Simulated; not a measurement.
# Charge state 0 of V_Ca in CaO (Fm-3m)

One charge state (0) of a vacancy in CaO (Fm-3m), run in a cell of 54 host atoms with 1 Ca taken out.

Program: an electronic-structure code. Level of theory: plane-wave PAW DFT, r2SCAN; relaxation and single points of a defect supercell. Results are calculated unless marked as measured.

## (1) The starting structure

The cell holds 53 atoms: 26 Ca and 27 O. Its edges and angles: a = 10.020 Å, b = 10.020 Å, c = 10.020 Å, α = 60.0°, β = 60.0°, γ = 60.0°. It derives from CaO (space group Fm-3m). Nearest the centre at fractional (0.667, 0.667, 0.333): O28 at 2.36 Å, O32 at 2.36 Å, O44 at 2.36 Å, O34 at 2.36 Å, O50 at 2.36 Å, O46 at 2.36 Å, Ca15 at 3.34 Å, Ca39 at 3.34 Å.

The host's dielectric constants go in as inputs: 3.85 for the electrons alone, 16.67 with the ions, computed on the host (DFPT, PBEsol, on the r2SCAN cell), and a cell off the functional's own equilibrium shifts the ionic part.

The relaxed host is scaled by −1.5 % along all axes; the dielectric constants are those of the unstrained host.

The cell's shortest repeat is 10.0 Å.

The run is spin-polarised, with the moment locked to 2 μB.

## (2) Relaxing the atoms, r2SCAN

Each atom starts 0.05 Å or so off its site in a random direction: a symmetric start keeps its symmetry, and would miss off-centre moves and Jahn–Teller distortions. Forces are taken at one point at (¼, ¼, ¼). The moment is locked at 2 μB to get this spin state; other moments, where tried, are runs of their own.

Contents of q0_M2.relax/input.yaml:

```yaml
crystal:
  lattice:
    - [0.0, 7.085181, 7.085181]
    - [7.085181, 0.0, 7.085181]
    - [7.085181, 7.085181, 0.0]
  atoms:
    - { symbol: Ca, position: [0.0, 0.0, 0.0] }
    - { symbol: O, position: [0.16666667, 0.16666667, 0.16666667] }
    - { symbol: Ca, position: [0.0, 0.0, 0.33333333] }
    - { symbol: O, position: [0.16666667, 0.16666667, 0.5] }
    - { symbol: Ca, position: [0.0, 0.0, 0.66666667] }
    - { symbol: O, position: [0.16666667, 0.16666667, 0.83333333] }
    - { symbol: Ca, position: [0.0, 0.33333333, 0.0] }
    - { symbol: O, position: [0.16666667, 0.5, 0.16666667] }
    - { symbol: Ca, position: [0.0, 0.33333333, 0.33333333] }
    - { symbol: O, position: [0.16666667, 0.5, 0.5] }
    - { symbol: Ca, position: [0.0, 0.33333333, 0.66666667] }
    - { symbol: O, position: [0.16666667, 0.5, 0.83333333] }
    - { symbol: Ca, position: [0.0, 0.66666667, 0.0] }
    - { symbol: O, position: [0.16666667, 0.83333333, 0.16666667] }
    - { symbol: Ca, position: [0.0, 0.66666667, 0.33333333] }
    - { symbol: O, position: [0.16666667, 0.83333333, 0.5] }
    - { symbol: Ca, position: [0.0, 0.66666667, 0.66666667] }
    - { symbol: O, position: [0.16666667, 0.83333333, 0.83333333] }
    - { symbol: Ca, position: [0.33333333, 0.0, 0.0] }
    - { symbol: O, position: [0.5, 0.16666667, 0.16666667] }
    - { symbol: Ca, position: [0.33333333, 0.0, 0.33333333] }
    - { symbol: O, position: [0.5, 0.16666667, 0.5] }
    - { symbol: Ca, position: [0.33333333, 0.0, 0.66666667] }
    - { symbol: O, position: [0.5, 0.16666667, 0.83333333] }
    - { symbol: Ca, position: [0.33333333, 0.33333333, 0.0] }
    - { symbol: O, position: [0.5, 0.5, 0.16666667] }
    - { symbol: Ca, position: [0.33333333, 0.33333333, 0.33333333] }
    - { symbol: O, position: [0.5, 0.5, 0.5] }
    - { symbol: Ca, position: [0.33333333, 0.33333333, 0.66666667] }
    - { symbol: O, position: [0.5, 0.5, 0.83333333] }
    - { symbol: Ca, position: [0.33333333, 0.66666667, 0.0] }
    - { symbol: O, position: [0.5, 0.83333333, 0.16666667] }
    - { symbol: Ca, position: [0.33333333, 0.66666667, 0.33333333] }
    - { symbol: O, position: [0.5, 0.83333333, 0.5] }
    - { symbol: Ca, position: [0.33333333, 0.66666667, 0.66666667] }
    - { symbol: O, position: [0.5, 0.83333333, 0.83333333] }
    - { symbol: Ca, position: [0.66666667, 0.0, 0.0] }
    - { symbol: O, position: [0.83333333, 0.16666667, 0.16666667] }
    - { symbol: Ca, position: [0.66666667, 0.0, 0.33333333] }
    - { symbol: O, position: [0.83333333, 0.16666667, 0.5] }
    - { symbol: Ca, position: [0.66666667, 0.0, 0.66666667] }
    - { symbol: O, position: [0.83333333, 0.16666667, 0.83333333] }
    - { symbol: Ca, position: [0.66666667, 0.33333333, 0.0] }
    - { symbol: O, position: [0.83333333, 0.5, 0.16666667] }
    - { symbol: Ca, position: [0.66666667, 0.33333333, 0.33333333] }
    - { symbol: O, position: [0.83333333, 0.5, 0.5] }
    - { symbol: Ca, position: [0.66666667, 0.33333333, 0.66666667] }
    - { symbol: O, position: [0.83333333, 0.5, 0.83333333] }
    - { symbol: Ca, position: [0.66666667, 0.66666667, 0.0] }
    - { symbol: O, position: [0.83333333, 0.83333333, 0.16666667] }
    - { symbol: O, position: [0.83333333, 0.83333333, 0.5] }
    - { symbol: Ca, position: [0.66666667, 0.66666667, 0.66666667] }
    - { symbol: O, position: [0.83333333, 0.83333333, 0.83333333] }
  host:
    repeats: [3, 3, 3]
    atoms:
      - { symbol: Ca, position: [0.0, 0.0, 0.0] }
      - { symbol: O, position: [0.5, 0.5, 0.5] }
basis:
  ecutwfc: 500
  xc_grid: 2
hamiltonian:
  xc: r2scan
  pseudopotentials: { kind: paw, paw: { folder: soft_1 } }
kpoints:
  mp_grid: { grid: [1, 1, 1], shift: [0.25, 0.25, 0.25] }
magnetization:
  spin_polarized: true
  initial_magnetization: 2
  spin_locking: { lock_magnetization: hard }
scf:
  occupations: { method: fixed }
  max_iter: 60
output:
  forces: true
  charged_corrections:
    epsilon: 3.85
    static_epsilon: 16.67
    defect_position: [0.666667, 0.666667, 0.333333]
relax:
  f_tol: 0.02
  max_steps: 80
  random_displacement: { amplitude: 0.05, seed: 3790 }
checkpoint:
  write: "../q0_M2.relax.run"
  compress: false
  write_wavefunctions: true
  write_every: 100000
```

The run is started by

```sh
$ dft run input.yaml --threads 4 --pin off --max-ram 15073MiB --backend cpu --events-out ev --progress --plain --runs-dir out
```

Numbers of over 12 decimals in the logs are rounded to 6 here.

What it wrote:

```text
[... repeated set-up lines and file paths are left out, and long positions are rounded to six places ...]
Warning: This run holds its total moment fixed (magnetization.spin_locking.lock_magnetization: hard) and mixes its density by anderson or broyden (scf.mixing.algorithm, typed or taken by auto). [...]
Engine: dft, aarch64-unknown-linux-gnu
Pseudopotentials: kind: paw
Pseudopotential: Ca, paw, valence charge 10, recommended cutoff 500 eV (meta_gga), soft_1/Ca.paw
Pseudopotential: O, paw, valence charge 6, recommended cutoff 500 eV (meta_gga), soft_1/O.paw
Functional definition: r2SCAN
  parameter k0 = 0.174
  parameter k1 = 0.065
  parameter a1 = 4.9479
  exchange = r2scan_x(k0 = k0, k1 = k1, a1 = a1)
  correlation = r2scan_c
Crystal: 53 atoms, lattice volume = 711.349 Å³
Basis set: ecut = 500 eV, 18149 PW (Γ), exchange–correlation on 150×150×150 points (8 copies of the dense FFT grid, shifted against one another)
Bands: 265, of which v1, the nominal top of the filled ones, is band 211 counted from 1 (210 counted from 0)
Symmetry: 1 space group operations
k-points: 1
Non-local potential: Ca, projectors of the file, l = 0: 3, l = 1: 2, l = 2: 2
Non-local potential: O, projectors of the file, l = 0: 2, l = 1: 2, l = 2: 1
PAW form: soft (Blöchl's): semilocal exchange-correlation on the pseudo side does not see the compensation charge
PAW frozen core: Ca, regenerated for the run's functional (the file was generated under x = pbe(κ = 0.804, μ = 0.219515), c = pbe(β = 0.066725))
PAW frozen core: O, regenerated for the run's functional (the file was generated under x = pbe(κ = 0.804, μ = 0.219515), c = pbe(β = 0.066725))
PAW one-centre angular grid: Ca, 302 points (default); XC on 160 Gauss nodes
PAW one-centre angular grid: O, 302 points (default); XC on 160 Gauss nodes
Initial density: superposition of atomic densities (chi_scale 0.1, normalization cell, long waves kept (reshape's long-wave potential 0.26 eV rms))
Starting moments: Σ|m| = 2 μB on 53 of 53 sites
Initial wavefunctions: pseudopotential atomic-orbital guess
Functional: x = r2scan, c = r2scan; τ floored in thin density (d = 2e-4 eV/Å³)
SCF iter   1: F=—  HF=-62814.204656 eV  |F-HF|=—  |Δ(HF+E_count)|=         —  Δρ=5.08e-2 (↑4.24e-2 ↓5.08e-2)  dr2=6.21e1  dr2_τ=4.16e-1  dr2_m=5.72e-1  M=2.000 μB ∫|m|=2.141 μB  β_m=1.20  ethr=3.10e-3  ⟨swp⟩=5.0  Hψ=1648  notcnv=0  defer=106
preconditioner: auto → Resta (q_TF=auto, 2.501 Å⁻¹)  ε∞=3.1  [insulator: Δε(μ)=0.076 eV  Ē_g=18.360 eV  n_scr=168 (ndim 8)  ℏωp=26.8 eV  f_vac=0.001  ε∞_Penn≈3.1]
spin=Collinear: Resta preconditioning applied to the charge; magnetization (m = ρ↑ − ρ↓) channel mixes plain (no charge-response kernel on spin).
SCF iter   2: F=—  HF=-62807.147339 eV  |F-HF|=—  |Δ(HF+E_count)|=    7.06e0  Δρ=2.02e-2 (↑1.99e-2 ↓2.02e-2)  dr2=1.31e1  dr2_τ=2.32e-1  dr2_m=2.90e-2  M=2.000 μB ∫|m|=2.290 μB  β_m=1.20  ethr=3.10e-3  ⟨swp⟩=3.5  Hψ=1277  notcnv=0  defer=106  κ⁻¹=1.0e0(r=1)
SCF iter   3: F=—  HF=-62806.490643 eV  |F-HF|=—  |Δ(HF+E_count)|=   6.57e-1  Δρ=1.57e-2 (↑1.26e-2 ↓1.57e-2)  dr2=6.38e0  dr2_τ=6.57e-2  dr2_m=1.45e-1  M=2.000 μB ∫|m|=2.302 μB  β_m=1.20  ethr=3.09e-3  ⟨swp⟩=5.0  Hψ=774  notcnv=0  defer=103  κ⁻¹=6.4e-2(r=2)
SCF iter   4: F=—  HF=-62806.952646 eV  |F-HF|=—  |Δ(HF+E_count)|=   4.62e-1  Δρ=1.11e-2 (↑8.79e-3 ↓1.11e-2)  dr2=2.48e0  dr2_τ=4.58e-2  dr2_m=1.62e-1  M=2.000 μB ∫|m|=2.316 μB  β_m=1.20  ethr=1.51e-3  ⟨swp⟩=2.5  Hψ=696  notcnv=0  defer=103  κ⁻¹=6.1e-2(r=3)
SCF iter   5: F=—  HF=-62807.529512 eV  |F-HF|=—  |Δ(HF+E_count)|=   5.77e-1  Δρ=2.00e-2 (↑4.82e-3 ↓2.00e-2)  dr2=4.57e0  dr2_τ=8.09e-2  dr2_m=6.29e-1  M=2.000 μB ∫|m|=2.430 μB  β_m=1.20  ethr=5.88e-4  ⟨swp⟩=2.5  Hψ=756  notcnv=0  defer=104  κ⁻¹=2.2e-2(r=4)
SCF iter   6: F=—  HF=-62807.482184 eV  |F-HF|=—  |Δ(HF+E_count)|=   4.73e-2  Δρ=9.32e-3 (↑3.61e-3 ↓9.32e-3)  dr2=1.10e0  dr2_τ=1.75e-2  dr2_m=1.24e-1  M=2.000 μB ∫|m|=2.341 μB  β_m=1.20  ethr=5.88e-4  ⟨swp⟩=2.0  Hψ=613  notcnv=0  defer=104  κ⁻¹=7.4e-3(r=5)
SCF iter   7: F=—  HF=-62807.509334 eV  |F-HF|=—  |Δ(HF+E_count)|=   2.72e-2  Δρ=4.64e-3 (↑2.59e-3 ↓4.64e-3)  dr2=2.82e-1  dr2_τ=5.72e-3  dr2_m=2.58e-2  M=2.000 μB ∫|m|=2.334 μB  β_m=1.20  ethr=2.60e-4  ⟨swp⟩=2.0  Hψ=577  notcnv=0  defer=104  κ⁻¹=3.7e-3(r=6)
SCF iter   8: F=—  HF=-62807.537228 eV  |F-HF|=—  |Δ(HF+E_count)|=   2.79e-2  Δρ=7.94e-3 (↑1.94e-3 ↓7.94e-3)  dr2=7.22e-1  dr2_τ=1.22e-2  dr2_m=9.59e-2  M=2.000 μB ∫|m|=2.347 μB  β_m=1.20  ethr=6.69e-5  ⟨swp⟩=3.0  Hψ=579  notcnv=0  defer=104  κ⁻¹=2.0e-3(r=7)
SCF iter   9: F=—  HF=-62807.531331 eV  |F-HF|=—  |Δ(HF+E_count)|=   5.90e-3  Δρ=4.02e-3 (↑1.37e-3 ↓4.02e-3)  dr2=1.85e-1  dr2_τ=3.33e-3  dr2_m=2.34e-2  M=2.000 μB ∫|m|=2.339 μB  β_m=1.20  ethr=6.69e-5  ⟨swp⟩=2.5  Hψ=566  notcnv=0  defer=104  κ⁻¹=5.1e-4(r=8)
SCF iter  10: F=—  HF=-62807.533119 eV  |F-HF|=—  |Δ(HF+E_count)|=   1.79e-3  Δρ=2.36e-3 (↑7.49e-4 ↓2.36e-3)  dr2=6.41e-2  dr2_τ=1.11e-3  dr2_m=8.51e-3  M=2.000 μB ∫|m|=2.343 μB  β_m=1.20  ethr=4.38e-5  ⟨swp⟩=2.0  Hψ=541  notcnv=0  defer=104  κ⁻¹=1.2e-3(r=8)
SCF iter  11: F=—  HF=-62807.535603 eV  |F-HF|=—  |Δ(HF+E_count)|=   2.48e-3  Δρ=1.97e-3 (↑4.18e-4 ↓1.97e-3)  dr2=4.22e-2  dr2_τ=7.65e-4  dr2_m=5.97e-3  M=2.000 μB ∫|m|=2.343 μB  β_m=1.20  ethr=1.52e-5  ⟨swp⟩=3.5  Hψ=573  notcnv=0  defer=104  κ⁻¹=4.9e-4(r=8)
SCF iter  12: F=—  HF=-62807.535613 eV  |F-HF|=—  |Δ(HF+E_count)|=   1.03e-5  Δρ=7.55e-4 (↑2.19e-4 ↓7.55e-4)  dr2=6.55e-3  dr2_τ=1.16e-4  dr2_m=8.93e-4  M=2.000 μB ∫|m|=2.342 μB  β_m=1.20  ethr=9.99e-6  ⟨swp⟩=2.0  Hψ=543  notcnv=0  defer=104  κ⁻¹=9.0e-5(r=8)
SCF iter  13: F=—  HF=-62807.535088 eV  |F-HF|=—  |Δ(HF+E_count)|=   5.25e-4  Δρ=7.11e-4 (↑1.67e-4 ↓7.11e-4)  dr2=5.61e-3  dr2_τ=9.98e-5  dr2_m=7.93e-4  M=2.000 μB ∫|m|=2.341 μB  β_m=1.20  ethr=1.55e-6  ⟨swp⟩=2.0  Hψ=532  notcnv=0  defer=104  κ⁻¹=2.2e-4(r=8)
SCF iter  14: F=—  HF=-62807.535182 eV  |F-HF|=—  |Δ(HF+E_count)|=   9.44e-5  Δρ=2.68e-4 (↑1.27e-4 ↓2.68e-4)  dr2=9.50e-4  dr2_τ=1.78e-5  dr2_m=8.69e-5  M=2.000 μB ∫|m|=2.341 μB  β_m=1.20  ethr=1.33e-6  ⟨swp⟩=1.5  Hψ=448  notcnv=0  defer=104  κ⁻¹=2.5e-5(r=8)
SCF iter  15: F=—  HF=-62807.535280 eV  |F-HF|=—  |Δ(HF+E_count)|=   9.78e-5  Δρ=2.77e-4 (↑9.73e-5 ↓2.77e-4)  dr2=8.73e-4  dr2_τ=1.72e-5  dr2_m=1.15e-4  M=2.000 μB ∫|m|=2.341 μB  β_m=1.20  ethr=2.25e-7  ⟨swp⟩=2.0  Hψ=572  notcnv=0  defer=104  κ⁻¹=4.5e-5(r=8)
SCF iter  16: F=—  HF=-62807.535359 eV  |F-HF|=—  |Δ(HF+E_count)|=   7.86e-5  Δρ=7.11e-5 (↑4.70e-5 ↓7.11e-5)  dr2=8.88e-5  dr2_τ=1.42e-6  dr2_m=4.82e-6  M=2.000 μB ∫|m|=2.340 μB  β_m=1.20  ethr=2.07e-7  ⟨swp⟩=2.0  Hψ=476  notcnv=0  defer=104  κ⁻¹=2.8e-5(r=8)
[...]
SCF iter   4: F=—  HF=-62808.813522 eV  |F-HF|=—  |Δ(HF+E_count)|=   2.98e-5  Δρ=1.85e-4 (↑7.76e-5 ↓1.85e-4)  dr2=5.41e-4  dr2_τ=1.04e-5  dr2_m=5.67e-5  M=2.000 μB ∫|m|=2.393 μB  β_m=1.20  ethr=3.54e-7  ⟨swp⟩=2.0  Hψ=703  notcnv=0  defer=94  κ⁻¹=1.8e-2(r=3)
SCF iter   5: F=—  HF=-62808.813498 eV  |F-HF|=—  |Δ(HF+E_count)|=   2.46e-5  Δρ=1.04e-4 (↑5.38e-5 ↓1.04e-4)  dr2=2.22e-4  dr2_τ=3.07e-6  dr2_m=1.38e-5  M=2.000 μB ∫|m|=2.393 μB  β_m=1.20  ethr=1.28e-7  ⟨swp⟩=1.0  Hψ=436  notcnv=0  defer=94  κ⁻¹=1.0e-3(r=4)
SCF iter   6: F=—  HF=-62808.813455 eV  |F-HF|=—  |Δ(HF+E_count)|=   4.34e-5  Δρ=6.33e-5 (↑2.71e-5 ↓6.33e-5)  dr2=5.65e-5  dr2_τ=1.12e-6  dr2_m=5.58e-6  M=2.000 μB ∫|m|=2.393 μB  β_m=1.20  ethr=5.27e-8  ⟨swp⟩=2.5  Hψ=646  notcnv=0  defer=94  κ⁻¹=3.0e-4(r=5)
SCF iter   7: F=—  HF=-62808.812672 eV  |F-HF|=—  |Δ(HF+E_count)|=   7.82e-4  Δρ=2.50e-5 (↑2.08e-5 ↓2.50e-5)  dr2=1.41e-5  dr2_τ=2.83e-7  dr2_m=5.89e-7  M=2.000 μB ∫|m|=2.393 μB  β_m=1.20  ethr=1.34e-8  ⟨swp⟩=1.5  Hψ=492  notcnv=0  defer=94  κ⁻¹=2.1e-4(r=6)
SCF iter   8: F=—  HF=-62808.812672 eV  |F-HF|=—  |Δ(HF+E_count)|=   1.60e-7  Δρ=1.54e-5 (↑1.09e-5 ↓1.54e-5)  dr2=3.78e-6  dr2_τ=7.07e-8  dr2_m=1.32e-7  M=2.000 μB ∫|m|=2.393 μB  β_m=1.20  ethr=3.35e-9  ⟨swp⟩=2.5  Hψ=699  notcnv=0  defer=94  κ⁻¹=2.2e-5(r=7)
SCF iter   9: F=—  HF=-62808.812672 eV  |F-HF|=—  |Δ(HF+E_count)|=   2.85e-7  Δρ=1.59e-5 (↑5.11e-6 ↓1.59e-5)  dr2=3.01e-6  dr2_τ=6.10e-8  dr2_m=3.69e-7  M=2.000 μB ∫|m|=2.393 μB  β_m=1.20  ethr=8.96e-10  ⟨swp⟩=2.0  Hψ=598  notcnv=0  defer=94  κ⁻¹=1.2e-5(r=8)
SCF iter  10: F=—  HF=-62808.812672 eV  |F-HF|=—  |Δ(HF+E_count)|=   3.11e-9  Δρ=7.56e-6 (↑3.58e-6 ↓7.56e-6)  dr2=8.56e-7  dr2_τ=1.36e-8  dr2_m=6.07e-8  M=2.000 μB ∫|m|=2.393 μB  β_m=1.20  ethr=7.13e-10  ⟨swp⟩=1.5  Hψ=519  notcnv=0  defer=94  κ⁻¹=2.5e-5(r=8)
SCF iter  11: F=—  HF=-62808.812673 eV  |F-HF|=—  |Δ(HF+E_count)|=   5.77e-8  Δρ=3.06e-6 (↑1.58e-6 ↓3.06e-6)  dr2=1.06e-7  dr2_τ=2.61e-9  dr2_m=1.16e-8  M=2.000 μB ∫|m|=2.393 μB  β_m=1.20  ethr=2.03e-10  ⟨swp⟩=2.0  Hψ=582  notcnv=0  defer=94  κ⁻¹=4.8e-6(r=8)
SCF iter  12: F=-62808.812673 eV  HF=-62808.812673 eV  |F-HF|=7.01e-9  |Δ(HF+E_count)|=   9.66e-9  Δρ=1.20e-6 (↑1.10e-6 ↓1.20e-6)  dr2=1.91e-8  dr2_τ=5.68e-10  dr2_m=3.55e-10  M=2.000 μB ∫|m|=2.393 μB  ethr=2.37e-11  ⟨swp⟩=3.0  Hψ=1075  notcnv=0
SCF 4 converged in 12 iterations: F = -62808.812673 eV  dr2 = 1.91e-8
relax step   4: F+E_penalty+E_count = -62808.81267253 eV  Δ(F+E_penalty+E_count) = -1.425e-3 eV  max|allowed force component| = 6.282e-3 eV/Å  Δτ_max = 0.0055 Å  (12 SCF iters, accepted)
NSCF: frozen V_eff on 1 k-points
the band table was solved once a step of the walk had ended and its energy, with any forces and stress, was formed, with the checks that follow a solve (2462 applications of the Hamiltonian). They found nothing against the state; [...]
iter 1 solved again at ethr=4.52e-12 eV; its pass at ethr=3.10e-3 eV (dr2=1.91e-8 eV) is discarded
SCF iter   1: F=—  HF=-62808.812673 eV  |F-HF|=—  |Δ(HF+E_count)|=         —  Δρ=1.20e-6 (↑1.10e-6 ↓1.20e-6)  dr2=1.91e-8  dr2_τ=5.70e-10  dr2_m=3.55e-10  M=2.000 μB ∫|m|=2.393 μB  β_m=1.20  ethr=4.52e-12  ⟨swp⟩=1.0  Hψ=1472  notcnv=0
SCF iter   2: F=-62808.812673 eV  HF=-62808.812673 eV  |F-HF|=6.02e-9  |Δ(HF+E_count)|=   4.15e-9  Δρ=8.24e-7 (↑8.16e-7 ↓8.24e-7)  dr2=9.74e-9  dr2_τ=2.95e-10  dr2_m=5.58e-11  M=2.000 μB ∫|m|=2.393 μB  ethr=4.52e-12  ⟨swp⟩=2.0  Hψ=908  notcnv=0
SCF 5 converged in 2 iterations: F = -62808.812673 eV  dr2 = 9.74e-9
NSCF: frozen V_eff on 1 k-points
the band table was solved once a step of the walk had ended and its energy, with any forces and stress, was formed, with the checks that follow a solve (1775 applications of the Hamiltonian). They found nothing against the state; [...]
SCF converged after 2 iterations
Stability not checked: this state was not tested for a lower state beside it, because the mixer in use, unlike msr1, does not test its closes by its own steps (another_mixer; see scf.mixing.algorithm and scf.lower_state_search)
Magnetization: 2.0000 μB (212.0000 up, 210.0000 down)
Absolute magnetization: 2.3972 μB (∫|ρ↑−ρ↓|, with the PAW one-centre terms)
Spin contamination: 0.0080 ħ² per cell (⟨S²⟩ above its minimum at these occupations)
Per-site moments (μB) at R_I (Å): [(-0.000264676, 0.917400), (0.053960, 0.973900), (-0.00145391, 0.973874), [... 50 left out ...]
Free energy (F): -62808.812673 eV
Harris-Foulkes:  -62808.812673 eV  (|F-HF|=6.02e-9)
Internal energy: -62808.812673 eV  (E = F + TS)
E sigma→0 (E₀):  -62808.812673 eV
Fermi energy:    7.340792 (↑ 7.307645, ↓ 7.340792) eV
--- Per-component energies (eV) ---
  E_band       = -2869.811472
  E_kinetic    = 11300.749609
  E_local      = -23887.688693  (includes V_loc(G=0)·N_el)
  E_nonlocal   = 3733.355927
  E_hartree    = 8036.452000
  E_xc         = -5282.738050
  E_vxc        = -7523.030134  (∫ρ·V_xc dr)
  E_paw        = -27099.784155  (= ΣΔE_a)
  E_vpaw       = -3027.496431  (= ΣTr[D̂ρ^β])
  E_aug_tail   = 0.007514  (compensation charges beyond the density's cutoff)
  E_vtau       = 461.387584  (kinetic-family band-sum trace: ∫τ·v_τ [+ j·A + Jᵃ·Aᵃ] dr)
  E_ewald      = -29602.567110
  E_core_change = -6.599714  (= ΣΔE_core)
  E_smearing   = -0.000000  (= −TS)
  E_closure    = 0.000000  (closes the sum)
  Σ components = -62808.812673   (vs F -62808.812673, Δ=0.00e0)
--- Forces (eV/Å), atoms counted from 1 ---
  atom   1  Ca    -0.00077602    -0.00569755    -0.00150192
  atom   2  O     -0.00117591    -0.00070962     0.00369827
  [... 25 atoms left out ...]
  atom  28  O     -0.00152866     0.00127555     0.00280760
  [... 3 atoms left out ...]
  atom  32  O     -0.00042451     0.00054117     0.00025754
  [... 1 atom left out ...]
  atom  34  O      0.00178404     0.00168588     0.00011757
  atom  35  Ca     0.00218703     0.00061254     0.00231263
  [... 8 atoms left out ...]
  atom  44  O     -0.00307728     0.00072388    -0.00080198
  atom  45  Ca    -0.00232604     0.00358419     0.00075574
  atom  46  O      0.00012216     0.00242526    -0.00072840
  atom  47  Ca    -0.00022930     0.00577007     0.00422517
  [... 2 atoms left out ...]
  atom  50  O      0.00079787    -0.00017250     0.00063703
  [... 1 atom left out ...]
  atom  52  Ca    -0.00136380    -0.00221465     0.00018307
  [... 1 atom left out ...]
  max |Σ_I F_I| component: 3.10e-2 eV/Å
--- Band table (eV) ---
  k-point 0 ↑: bands = ["-31.3232", "-31.2807", "-31.2529", "-31.2506", [... 257 left out ...] "16.2172", "16.2175", "16.2895", "16.3008"]
  k-point 0 ↓: bands = ["-31.3264", "-31.2835", "-31.2561", "-31.2540", [... 257 left out ...] "16.2263", "16.2266", "16.3070", "16.3186"]
--- Relaxed structure (4 steps of the walk, 4 accepted, 0 SCFs on fresh bases) ---
  F+E_penalty+E_count = -62808.81267253 eV   max|allowed force component| = 6.282e-3 eV/Å
  atoms:
    - { symbol: Ca, position: [0.001940, 0.000737, -0.000862] }
    - { symbol: O, position: [0.167437, 0.166363, 0.166693] }
    [... 25 atoms left out ...]
    - { symbol: O, position: [0.489908, 0.488878, 0.510812] }
    [... 3 atoms left out ...]
    - { symbol: O, position: [0.489933, 0.843890, 0.155823] }
    [... 1 atom left out ...]
    - { symbol: O, position: [0.490019, 0.843908, 0.510798] }
    - { symbol: Ca, position: [0.339573, 0.666336, 0.661262] }
    [... 8 atoms left out ...]
    - { symbol: O, position: [0.844869, 0.488952, 0.155859] }
    - { symbol: Ca, position: [0.667509, 0.338333, 0.333403] }
    - { symbol: O, position: [0.844907, 0.489036, 0.510758] }
    - { symbol: Ca, position: [0.667407, 0.338485, 0.661222] }
    [... 2 atoms left out ...]
    - { symbol: O, position: [0.844932, 0.843851, 0.155898] }
    [... 1 atom left out ...]
    - { symbol: Ca, position: [0.667468, 0.666381, 0.661426] }
    [... 1 atom left out ...]
```

The job ended after 3 min (4 threads of Arm Neoverse V2, shared host; peak memory 3 GiB; 12 min of CPU time).

(Part 1 of 2 ends here.)

[Logs are printed without paths, hosts, clocks, repeated set-up lines and the standing remarks that a program may print on its own settings, such as how far it seeks lower states.]

[Hosts, paths, dates, database ids (printed as entryN), source tags and the programs' standing remarks are cut or masked in the printed files.]

[A defect's name tells the site on which it was built; relaxed atoms can leave that site.]

[For some hosts the program warned that the k-mesh of the response run may be too coarse for force constants and the static dielectric constant; such warnings are not shown here.]
